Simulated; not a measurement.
# Irreducible k-points of a Γ-centred 4×4×4 mesh for corundum-type In₂O₃

In₂O₃ in space group R-3c is the corundum-type, high-pressure form of indium oxide, not the cubic bixbyite that is stable at ordinary pressure. A band calculation samples its Brillouin zone on a mesh of k-points, and the computing time follows the number of points that symmetry leaves distinct. Counting them by hand helps to predict the cost of a run and checks the symmetry with which the program has reduced the mesh.

## Which k-points share their energies

Let the one-electron Hamiltonian H commute with a space-group operation that takes r to Rr + t, where t may be a fractional translation. Let ψ be a Bloch state of wavevector k and energy E. The transformed function

ψ′(r) = ψ(R⁻¹(r − t))

has the same energy. Under a lattice translation T it behaves as

ψ′(r + T) = ψ(R⁻¹(r − t) + R⁻¹T) = exp(ik·R⁻¹T) ψ′(r) = exp(i(Rk)·T) ψ′(r),

because R⁻¹T is again a lattice vector. So ψ′ belongs to Rk, and

Eₙ(Rk) = Eₙ(k).

The translation t has dropped out, so a glide plane acts on k as a plain mirror.

In a non-magnetic crystal H is also unchanged by time reversal. Without spin–orbit coupling H is real, and ψ* is a state of the same energy at −k. With the coupling the spin is reversed as well, but the set of energies is still the same:

Eₙ(−k) = Eₙ(k).

The group G that acts on k is therefore the point group with inversion added, the Laue group. Wavevectors that differ by a reciprocal-lattice vector are the same point, which is written ≡ below.

## Counting the classes

Suppose G maps a mesh of N points onto itself. The images of one point form a class, or orbit, with at most |G| members, so

N_irr ≥ N/|G|.

For the exact number, count all pairs (R, k) with Rk ≡ k in two ways. Taken operation by operation, the total is Σ_R F(R), where F(R) is the number of mesh points that R leaves in place. Taken point by point, it is Σₖ |Gₖ|, where Gₖ is the subgroup that leaves k in place. Two operations give the same image of k exactly when they differ by a member of Gₖ, so the orbit of k has |G|/|Gₖ| members. Hence

Σₖ |Gₖ| = Σₖ |G|/(size of the orbit of k) = |G| N_irr,

since the points of each orbit together contribute |G|. This gives Burnside's lemma:

N_irr = (1/|G|) Σ_R F(R).

The identity alone contributes N/|G|, the lower bound. All other operations add to it.

## The mesh for In₂O₃

| quantity | symbol | value | unit | origin |
| --- | --- | --- | --- | --- |
| divisions along reciprocal vector 1 | n_1 | 4 | – | setting of the run |
| divisions along reciprocal vector 2 | n_2 | 4 | – | setting of the run |
| divisions along reciprocal vector 3 | n_3 | 4 | – | setting of the run |
| order of the point group | ∣P∣ | 12 | – | from the space group |
| order of the group acting on k (point group with k → −k added) | ∣G∣ | 12 | – | from the space group |
| mesh points with k ≡ −k | F(I) | 8 | – | 2 for each even division and 1 for each odd one, multiplied |

The point group already contains inversion, so time reversal adds nothing and |G| = |P| = 12. The mesh has

N = n₁ × n₂ × n₃ = 4 × 4 × 4 = 64 points,

and the rough division gives

N/|G| = 64/12 = 5.33.

For the exact count, write each point as

k = (m₁b₁ + m₂b₂ + m₃b₃)/4,

with the integers mᵢ taken modulo 4. In the rhombohedral cell the operations only permute the three reciprocal vectors and change their common sign. With equal divisions the mesh is thus mapped onto itself, as the lemma requires. One operation of each kind shows the conditions for a fixed point:

- **Identity:** every point stays, so F = 64.
- **Mirror**, (m₁, m₂, m₃) → (m₂, m₁, m₃): m₁ = m₂ with m₃ free, so F = 4 × 4 = 16.
- **Inversion**, all signs reversed: each mᵢ is 0 or 2, so F = 2 × 2 × 2 = 8.
- **Twofold rotation**, (m₁, m₂, m₃) → (−m₂, −m₁, −m₃): m₂ ≡ −m₁, and m₃ is 0 or 2, so F = 4 × 2 = 8.
- **Threefold rotation**, (m₁, m₂, m₃) → (m₃, m₁, m₂): all three are equal, so F = 4.
- **Threefold rotoinversion**, the same cycle with signs reversed: all three are equal, and are 0 or 2, so F = 2.

operations of G on this mesh, gathered by kind and by the number of mesh points that each leaves in place (from the rotation matrices in the basis of the cell: F counts the solutions of (Rᵀ − 1)k = integer vector on the mesh):

| kind of operation | number of operations | fixed points F of each | product |
| --- | --- | --- | --- |
| identity | 1 | 64 | 64 |
| mirror | 3 | 16 | 48 |
| inversion | 1 | 8 | 8 |
| twofold rotation | 3 | 8 | 24 |
| threefold rotation | 2 | 4 | 8 |
| threefold rotoinversion | 2 | 2 | 4 |

The products add up to

Σ_R F(R) = 64 + 48 + 8 + 24 + 8 + 4 = 156,

and the lemma gives

N_irr = 156/12 = 13.

That the division leaves no remainder is a useful check, since a slip in one F will often produce a fraction.

## What the symmetry saves

The saving against the full mesh, and its share of the ideal factor |G|, are

N/N_irr = 64/13 = 4.92

η = 4.92/12 = 0.41.

With time reversal alone, the group contains only the identity and k → −k, and the same lemma gives

N_TR = (N + F(I))/2 = (64 + 8)/2 = 36.

| step | symbol | value | unit |
| --- | --- | --- | --- |
| points in the mesh | N | 64 | – |
| rough estimate | N/∣G∣ | 5.33 | – |
| sum of the products | Σ_R F(R) | 156 | – |
| irreducible k-points | N_irr | 13 | – |
| saving against the full mesh | N/N_irr | 4.92 | – |
| share of the ideal saving that is reached | η | 0.41 | – |
| count with time reversal alone | N_TR | 36 | – |

| quantity | this estimate | held against | unit | estimate less reference |
| --- | --- | --- | --- | --- |
| irreducible k-points, against the number that the program reduced the mesh to | 13 | 13 (a) | – | 0 |
| rough estimate, against the same number | 5.33 | 13 (a) | – | −7.67 (−59 %) |

(a) Full calculation: unnamed code, DFT, HSE06, plane waves, PAW; PAW set soft_1.

## What the hit and the miss say

The reference is the number of points to which the program reduced the mesh before solving for any electrons. The functional has no part in it. Both counts start from the same space group, so their exact agreement tests the counting and the group that the program applied to k, not a computed property of In₂O₃.

For the group on k the test is a sharp one. The point with (m₁, m₂, m₃) = (0, 1, 2) has twelve different images: the six orders of 0, 1, 2 and the six orders of 0, 3, 2. Had the mesh been reduced with only some of the operations of G, this orbit would have split and the count would have exceeded 13. The test doesn't show, however, that the program found the whole point group of the crystal. Suppose it had found only the six rotations (the identity, two threefold and three twofold), or only the identity, the two threefold rotations and the three mirrors. Time reversal, if the program adds it, joins k → −k to each of the six, which restores all twelve operations of G and again gives 13. Whether the inversion centre was recognised has to be read from the program's list of crystal operations.

The rough division falls short by 7.67 because it treats every point as general. In fact the orbit just described is the only one with twelve members; all other mesh points lie on a mirror plane, on an axis or at a point fixed by inversion, in some cases only modulo a reciprocal vector. The mirrors account for 48/12 = 4 of the shortfall and the twofold rotations for 24/12 = 2. With n equal divisions a mirror fixes n² of n³ points, a share of 1/n, so the saving approaches twelve only on dense meshes.

The physics behind the answer is that this form of In₂O₃ has a rhombohedral lattice, a threefold axis with glide planes and twofold axes, and equal energies at k and −k. The last is secured twice over, by the inversion centre and by time reversal, since the closed-shell ions leave the crystal non-magnetic. Indium and oxygen enter in no other way: any non-magnetic crystal of the corundum structure gives 13 points on this mesh.

The number lasts as long as the group on k stays whole, which doesn't require every symmetry of the crystal. Shifting all indium atoms equally along the threefold axis, against the oxygen, removes the inversion centre but keeps the axis and the glide planes; time reversal then takes the place of inversion, and the count stays at 13. Displacing one atom in a general direction leaves time reversal alone to pair the points, and the count rises to 36. At a fixed mesh the cost of a ground-state run is nearly proportional to this count, so it almost triples. A general uniform strain also leads to 36, whereas a strain that keeps the trigonal symmetry costs nothing extra. All 64 points are needed only when no symmetry linking k to −k, or to any other mesh point, survives, as can happen in a magnetic crystal without an inversion centre.

Wall times in the study that this comes from, which may hold more runs than are used here (In2O3, 10 atoms, k-mesh 4×4×4, cutoff 420 eV), all on 1 × NVIDIA H100 80GB HBM3 (shared by up to 3 runs) with 4 threads of AMD EPYC 7R13 (Zen 3), shared host:

| run | level | wall time |
| --- | --- | --- |
| relaxation of atoms | LDA | 11 s |
| SCF and bands | HSE06 | 40 s |

[Starting structures of one or more of these runs were taken from the Crystallography Open Database.]
